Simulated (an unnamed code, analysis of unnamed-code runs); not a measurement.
# V_O (site 2) in Li3VO4 (Pmn2_1), charge +1, part 2 of 2

How does the lattice of Li3VO4 (Pmn2_1) respond to V_O (site 2) at charge +1, and which states lie at the filling edge? The model is a cell of 128 host atoms with 1 O taken out.

unnamed code; plane-wave PAW DFT, LDA; relaxation and single points of a defect supercell at fixed charge in a uniform background.

So far: Starting point; Geometry, LDA.

### Step 3. Levels and charges at this geometry

Level of this step: plane-wave PAW DFT, LDA; single point of a charged defect supercell on the structure relaxed with LDA (unnamed code).

This run also reports how far each state near the gap is spread, and the spin density at the nuclei.

The input, qp1_M1.point/input.yaml:

```yaml
crystal:
  checkpoint: "../qp1_M1.relax_smeared.run"
  host: checkpoint
total_charge: 1
basis:
  ecutwfc: 420
  xc_grid: 2
hamiltonian:
  xc: lda
kpoints:
  mp_grid: { grid: [1, 1, 1] }
magnetization:
  spin_polarized: true
  initial_magnetization: 1
  spin_locking: { lock_magnetization: hard }
scf:
  occupations: { method: fermi_dirac, width: 0.01 }
  max_iter: 100
output:
  forces: true
  eigenvalues: true
  charged_corrections:
    epsilon: [3.25, 3.13, 3.33]
    static_epsilon: [6.65, 6.29, 7.7]
    defect_position: [0.25, 0.567644, 0.305013]
  eigenstates: { localisation: true }
  populations: true
  efg: {}
  band_densities: [{ bands: [v1, v1] }, { bands: [c1, c1] }]
  write_density: true
  write_potential: true
  volumetric_format: npy
checkpoint:
  write: "../qp1_M1.point.run"
  compress: false
  write_wavefunctions: false
  write_every: 100000
```

The run is started by

```bash
$ dft run input.yaml --threads 4 --pin off --max-ram 7536MiB --backend cpu --events-out ev --progress --plain --runs-dir out
```

Numbers of over 12 decimals in the logs are rounded to 6 here.

The log of the run:

```text
[...]
crystal.checkpoint: the structure is that of <dir>, a `relax` run, at its step 7: its result, under lda at a charge of 1 e; 127 atoms read, 1 with a starting moment; this run starts in the magnetic order that was found there; [...]
[...]
Crystal: 127 atoms, lattice volume = 1270.007 Å³
Basis set: ecut = 420 eV, 24799 PW (Γ), exchange–correlation on 180×144×144 points (8 copies of the dense FFT grid, shifted against one another)
Bands: 492, of which v1, the nominal top of the filled ones, is band 365 counted from 1 (364 counted from 0)
Symmetry: 1 space group operations
[...]
k-points: 1
[...]
Starting moments: Σ|m| = 1 μB on 1 of 127 sites
[...]
SCF iter   1: F=—  HF=-90604.391729 eV  |F-HF|=—  |Δ(HF+E_count)|=         —  Δρ=4.83e-2 (↑4.80e-2 ↓4.83e-2)  dr2=1.52e2  dr2_m=1.31e-1  M=1.000 μB ∫|m|=1.207 μB  β_m=0.30  ethr=3.10e-3  ⟨swp⟩=5.0  Hψ=3196  notcnv=0  defer=64
[...]
SCF iter  17: F=-90579.479528 eV  HF=-90579.479528 eV  |F-HF|=5.95e-8  |Δ(HF+E_count)|=   7.01e-9  Δρ=1.19e-6 (↑1.19e-6 ↓1.14e-6)  dr2=7.76e-8  dr2_m=6.10e-11  M=1.000 μB ∫|m|=1.178 μB  ethr=1.37e-11  ⟨swp⟩=13.5  Hψ=6538  notcnv=0
SCF 1 converged in 17 iterations: F = -90579.479528 eV  dr2 = 7.76e-8
[...]
SCF converged after 17 iterations
[...]
Magnetization: 1.0000 μB (365.0000 up, 364.0000 down)
Absolute magnetization: 1.1788 μB (∫|ρ↑−ρ↓|, with the PAW one-centre terms)
[...]
Per-site moments (μB) at R_I (Å): [(-0.000100015, 0.783913), (-8.250043357155779e-5, 0.774485), (-8.287372068190301e-5, 0.774554), [... 124 left out ...]
Free energy (F): -90579.479528 eV
[...]
Internal energy: -90579.479528 eV  (E = F + TS)
E sigma→0 (E₀):  -90579.479528 eV
Fermi energy:    5.560354 (↑ 5.798968, ↓ 4.678916) eV
[...]
--- Forces (eV/Å), atoms counted from 1 ---
  atom   1  Li     0.00184560     0.00250334    -0.00048546
  atom   2  Li    -0.00109013     0.00044337    -0.00095400
  [... 5 atoms left out ...]
  atom   8  V      0.00077793     0.00348190    -0.00347942
  [... 3 atoms left out ...]
  atom  12  O     -0.00105187    -0.00093049     0.00344737
  atom  13  O      0.00087903    -0.00160190     0.00235159
  [... 2 atoms left out ...]
  atom  16  O      0.00089544     0.00040048    -0.00367007
  [... 15 atoms left out ...]
  atom  32  O      0.00092671     0.00087651     0.00480150
  [... 1 atom left out ...]
  atom  34  Li    -0.00075085     0.00122541     0.00320699
  atom  35  Li     0.00286786     0.00176199     0.00214429
  [... 1 atom left out ...]
  atom  37  Li     0.00064039    -0.00391648     0.00027185
  [... 4 atoms left out ...]
  atom  42  O      0.00149177     0.00139661    -0.00262852
  [... 9 atoms left out ...]
  atom  52  Li    -0.00001715    -0.00005213    -0.00385823
  [... 75 atoms left out ...]
  max |Σ_I F_I| component: 5.17e-5 eV/Å
--- PAW observables at the nuclei: V_zz in 10²¹ V/m², potentials from the cell's mean, atoms counted from 1 ---
  [... 14 lines on atoms farther from the defect left out ...]
  atom   8  V  V_zz =   +12.434203   η = 0.1979   by run symmetry: allowed
            electrostatic potential = -2685.228302 V   contact ρ = 65607.308934 e/Å³   contact ρ_s (e/Å³): all electrons +6.275304, valence +7.222084
  [... 6 lines on atoms farther from the defect left out ...]
  atom  12  O  V_zz =    +3.774288   η = 0.3360   by run symmetry: allowed
[...]
atom  13  O  V_zz =    +3.774861   η = 0.3369   by run symmetry: allowed
[...]
atom  16  O  V_zz =    +3.908451   η = 0.4792   by run symmetry: allowed
[...]
atom  32  O  V_zz =    +1.906941   η = 0.5979   by run symmetry: allowed
[...]
atom  34  Li V_zz =    +0.372424   η = 0.1667   by run symmetry: allowed
[...]
atom  35  Li V_zz =    +0.371997   η = 0.1668   by run symmetry: allowed
[...]
atom  37  Li V_zz =    -0.108531   η = 0.7255   by run symmetry: allowed
[...]
atom  42  O  V_zz =    +1.478053   η = 0.3072   by run symmetry: allowed
[...]
atom  52  Li V_zz =    +0.271522   η = 0.6456   by run symmetry: allowed
[...]
F Makov-Payne    = n/a  (the rows are of the electrons' constant alone; dft place-levels tells what screens the charge)
[...]
--- Band table (eV) ---
[...]
--- Löwdin populations: 127 sites ---
  site symbol       q [e]    m [muB]
     0     Li      2.2648     0.0002
     1     Li      2.2647     0.0003
  [... 5 atoms left out ...]
     7      V     11.8645     0.9078
  [... 3 atoms left out ...]
    11      O      6.7550    -0.0169
    12      O      6.7550    -0.0169
  [... 2 atoms left out ...]
    15      O      6.7507    -0.0233
  [... 15 atoms left out ...]
    31      O      6.7983     0.0052
  [... 1 atom left out ...]
    33     Li      2.2575     0.0213
    34     Li      2.2575     0.0214
  [... 1 atom left out ...]
    36     Li      2.2701     0.0055
  [... 4 atoms left out ...]
    41      O      6.8230     0.0050
  [... 9 atoms left out ...]
    51     Li      2.2556     0.0127
  [... 75 atoms left out ...]
  spilling = 0.006273 (of n_electrons = 729.000000)
--- Band densities, each state counted as filled ---
  window                                       electrons  max residual (eV)  cut levels
  bands: [v1, v1]                    1.000000 + 1.000000             1.1e-4           0
  bands: [c1, c1]                    1.000000 + 1.000000             1.7e-4           0
```

Wall time 42 s (4 threads of Intel Xeon 6975P-C (Granite Rapids), shared host); peak memory 3.4 GiB; 2.6 min of CPU time.

States next to the filling edge at the first k-point, on the run's own zero (eigenstates.tsv). The participation number counts the atoms that a state is spread over, of 127; bands count from 0.

```csv
spin,band,energy (eV),occupation,participation,largest share on,share
down,358,3.151,1.00,27.6,O88,0.07
down,359,3.189,1.00,30.5,O27,0.06
down,360,3.226,1.00,43.8,O90,0.05
down,361,3.239,1.00,36.1,O93,0.08
down,362,3.260,1.00,31.6,O107,0.05
down,363,3.270,1.00,41.3,O93,0.05
down,364,6.084,0.00,2.3,V8,0.66
down,365,6.946,0.00,2.0,V8,0.70
down,366,7.007,0.00,2.1,V8,0.68
down,367,7.262,0.00,2.7,V24,0.59
down,368,7.274,0.00,2.9,V24,0.58
up,359,3.189,1.00,30.4,O27,0.06
up,360,3.226,1.00,43.7,O90,0.05
up,361,3.239,1.00,36.0,O93,0.08
up,362,3.259,1.00,31.6,O107,0.05
up,363,3.270,1.00,41.0,O123,0.05
up,364,5.037,1.00,2.1,V8,0.68
up,365,6.561,0.00,2.0,V8,0.69
up,366,6.626,0.00,2.0,V8,0.68
up,367,7.255,0.00,2.6,V24,0.61
up,368,7.271,0.00,2.9,V24,0.58
up,369,7.302,0.00,12.0,V54,0.15
```

Under LDA at the zone centre alone, the highest filled state is spin up, spread over 2 of 127 atoms, and the lowest empty one, 1.05 eV above it, is spin down, spread over 2 of 127 atoms.

Valence electrons by atom (Löwdin), nearest atoms first, with the excess over far atoms of the same element, which can also hold differences between inequivalent host sites (the log counts sites from 0):

| atom | distance from the centre (Å) | electrons | excess |
| --- | --- | --- | --- |
| V8 | 1.87 | 11.865 | 0.168 |
| Li34 | 2.26 | 2.258 | -0.006 |
| Li35 | 2.26 | 2.258 | -0.006 |
| Li52 | 2.49 | 2.256 | -0.008 |
| O16 | 2.74 | 6.751 | -0.049 |
| O12 | 2.83 | 6.755 | -0.045 |
| O13 | 2.83 | 6.755 | -0.045 |
| Li37 | 3.00 | 2.270 | 0.006 |

The largest moments in the atoms' spheres: V8 0.43, O16 -0.03, O13 -0.02, O12 -0.02, O32 0.00, O42 0.00 μB.

Isotropic hyperfine couplings from the contact spin densities (Fermi contact term with core polarisation, no dipolar part), the largest:

```csv
atom,isotope,distance from the centre (Å),contact spin density (e/Å³),A (MHz)
V8,51V,1.87,6.28,1094.7
O32,17O,3.05,0.0937,-8.4
V24,51V,4.57,0.0347,6.1
O41,17O,3.10,0.0396,-3.6
O43,17O,3.10,0.0395,-3.6
O42,17O,3.09,0.0381,-3.4
O105,17O,3.10,0.0380,-3.4
Li35,7Li,2.26,0.00747,1.9
Li34,7Li,2.26,0.00741,1.9
O14,17O,5.31,0.0158,-1.4
```

Spin density in the ac plane at fractional y = 0.568, through the centre, with atoms of Li and V and O within 0.45 Å of it.

Ten even steps from '0' (-0.04 × 1e-2 e/Å³) to '9' (3.94 × 1e-2 e/Å³), each cell a mean:
```
00000000000000000000000000000000000
00000000000000000000000000000000000
00000000000000000000000000000000000
00000000000000000000000000000000000
00000000000000000000000000000000000
00000000000000000000000000000000000
00000000000000000000000000000000000
00000000000000000000000000000000000
00000000000000000000000000000000000
00000000000000000000000000000000000
00000000000000000000000000000000000
00000000000000000000000000000000000
00000000000000000000000000000000000
00000011111100000000000000000000000
00000112332210000000000000000000000
22000135665320001200000000000000000
21001247997421001200000000000000000
00001247997521000000000000000000000
00000235775320000000000000000000000
00000123443210000000000000000000000
00000011221100000000000000000000000
00000000110000000000000000000000000
00000000000000000000000000000000000
00000000000000000000000000000000000
```
Columns run along a (12.4 Å), rows up along c (9.6 Å). Atoms in or near the plane, at fractional coordinates: Li at (0.25, 0.99), V at (0.00, 0.00), O at (0.00, 0.32), Li at (0.25, 0.56), V at (0.00, 0.50), O at (0.00, 0.82), O at (0.25, 0.79), Li at (0.75, 0.01), V at (0.50, 0.00), O at (0.50, 0.32), O at (0.75, 0.31), Li at (0.75, 0.51), V at (0.50, 0.50), O at (0.50, 0.82) and more.

Valence density in the ac plane at fractional y = 0.568, through the centre, with atoms of Li and V and O within 0.45 Å of it. It is the smooth field of the valence electrons, not physical close to the nuclei.

Ten steps, logarithmic in the rise over the least value, from '0' (0 e/Å³) to '9' (12 e/Å³), each cell a mean:
```
97421102663011147986211014641011268
64210001221000124653100001211000135
64310012332100124654200123432100245
86410024664210136875210146764201257
86310136886310136875210257875201257
54210135776310124553100146764200135
21100023553200011221000123432100012
00000011221100000000000001110000000
11111100111011111111111000000011111
32222112663112222332222100000122223
86322213773122236875332113531123347
98522111341112248996322116862122369
97411000000001147986211014641011268
65210000000000124653100011211000135
65310000000000124654200123442100135
86410000000000136875210146764200257
86410000000000136875210257875200257
54210000000000124553100146764200135
22100000000000011221000123432100012
00000000000000000000000001110000000
11111000000001111111111000000011111
32222110000112222332222100000122223
76332211231122336775332113531123347
98522113773112248997322116862122369
```
Columns run along a (12.4 Å), rows up along c (9.6 Å). Atoms in or near the plane, at fractional coordinates: Li at (0.25, 0.99), V at (0.00, 0.00), O at (0.00, 0.32), Li at (0.25, 0.56), V at (0.00, 0.50), O at (0.00, 0.82), O at (0.25, 0.79), Li at (0.75, 0.01), V at (0.50, 0.00), O at (0.50, 0.32), O at (0.75, 0.31), Li at (0.75, 0.51), V at (0.50, 0.50), O at (0.50, 0.82) and more.

Electrostatic potential energy in the ac plane at fractional y = 0.568, through the centre, with atoms of Li and V and O within 0.45 Å of it. With pseudopotentials it is smooth inside the atoms' cores, unlike the true potential.

Values in eV, 13 rows by 16 columns, each cell a mean:
```
-23   1   8  -3  -7   7   5 -19 -23   1   8   0  -4   8   5 -19
-15   8   9   4   0   9   9  -8 -16   8   9   0  -5   9   9  -9
-20   8   8 -17 -26   7   8 -11 -22   8   8 -17 -26   7   8 -13
  8   8   8   0  -4   8   8   8   8   8   8   5   2   8   8   8
  6   9   9   4   3   8   9   7   6   9   9   9   9   9   9   7
-18   3   8  -8 -15   7   6 -13 -18   3   9   1  -3   8   6 -13
-25  -3   8   3   1   8   4 -23 -25  -2   8  -8 -15   7   4 -23
-14   5   9   8   8   9   7  -8 -14   5   9   6   4   9   7  -8
-26   8   9   8   8   9   9 -16 -25   8   9 -12 -21   8   9 -15
 -5   8   8   8   8   8   8   0  -5   8   8  -7 -14   7   8   0
  9   9   9   8   8   9   9   9   9   9   9   9   9   9   9   9
 -3   7   9   8   7   9   8   0  -3   7   9   7   6   9   8   0
-25  -1   8  -4 -10   7   4 -22 -25  -1   8  -7 -14   7   4 -22
```
Columns run along a (12.4 Å; values clipped at the 3rd and 97th percentile), rows up along c (9.6 Å). Atoms in or near the plane, at fractional coordinates: Li at (0.25, 0.99), V at (0.00, 0.00), O at (0.00, 0.32), Li at (0.25, 0.56), V at (0.00, 0.50), O at (0.00, 0.82), O at (0.25, 0.79), Li at (0.75, 0.01), V at (0.50, 0.00), O at (0.50, 0.32), O at (0.75, 0.31), Li at (0.75, 0.51), V at (0.50, 0.50), O at (0.50, 0.82) and more.

From the caveats of place-levels on the LDA run of this state at the zone centre alone, each cut to its opening words:

- charge +1 (1 μB): its only k-point is the zone centre, where a defect's energies can be off by tenths of an eV or more
- charge +1 (1 μB): it set out from the moments of a save, which an earlier run chose
- charge +1 (1 μB): flagged: stability check not made

### Step 4. Results

* charge: +1
* total moment: 1.00 μB, locked in the input
* energy gained in the first finished relaxation of this state as set up: 7.43 eV, from the randomly displaced start
* largest displacement from the ideal sites: 0.55 Å
* atoms nearest to the centre: V 1.87, Li 2.26, Li 2.26, Li 2.49, O 2.74, O 2.83, O 2.83 Å
* correction by place-levels, image charge and alignment (LDA): 0.19 eV
* highest filled state at the first k-point: spin up, spread over 2 of 127 atoms
* lowest empty state at the first k-point: 1.05 eV above it, spin down, spread over 2 of 127 atoms
* largest contact hyperfine coupling: 1095 MHz (51V, V8)

What this shows: At charge +1 the cell relaxes by 7.43 eV from its start (a figure that depends in part on that start) in its first finished relaxation; after the last one (LDA) atoms stand up to 0.55 Å from the ideal sites; at the first k-point the highest filled state is spread over 2 of 127 atoms and the lowest empty one lies 1.05 eV above it. place-levels (LDA) holds charge +1 at 1 μB, and puts (+1/0) at 2.66 eV above the valence top, with a gap of 4.10 eV. The energy fell by 7.430 eV from the randomly displaced start; against the sites as typed, Li52 ends farthest off, by 0.55 Å, once the mean shift is taken out. Against a neutral run at the same places, place-levels reads the difference in charge as narrow (1.20 Å where it is widest against the cell, wide from 1.67 Å); the carrier so read can be that of either run. Keep in mind: sampling at the zone centre alone can move energies of charged and open-shell states by tenths of an eV or more in cells of this size; LDA makes the gap too small and tends to spread out bound carriers.

[Logs are printed without paths, hosts, clocks, repeated set-up lines and the standing remarks that a program may print on its own settings, such as how far it seeks lower states.]

[Hosts, paths, dates, database ids (printed as entryN), source tags and the programs' standing remarks are cut or masked in the printed files.]

[A defect's name tells the site on which it was built; relaxed atoms can leave that site.]

[For some hosts the program warned that the k-mesh of the response run may be too coarse for force constants and the static dielectric constant; such warnings are not shown here.]
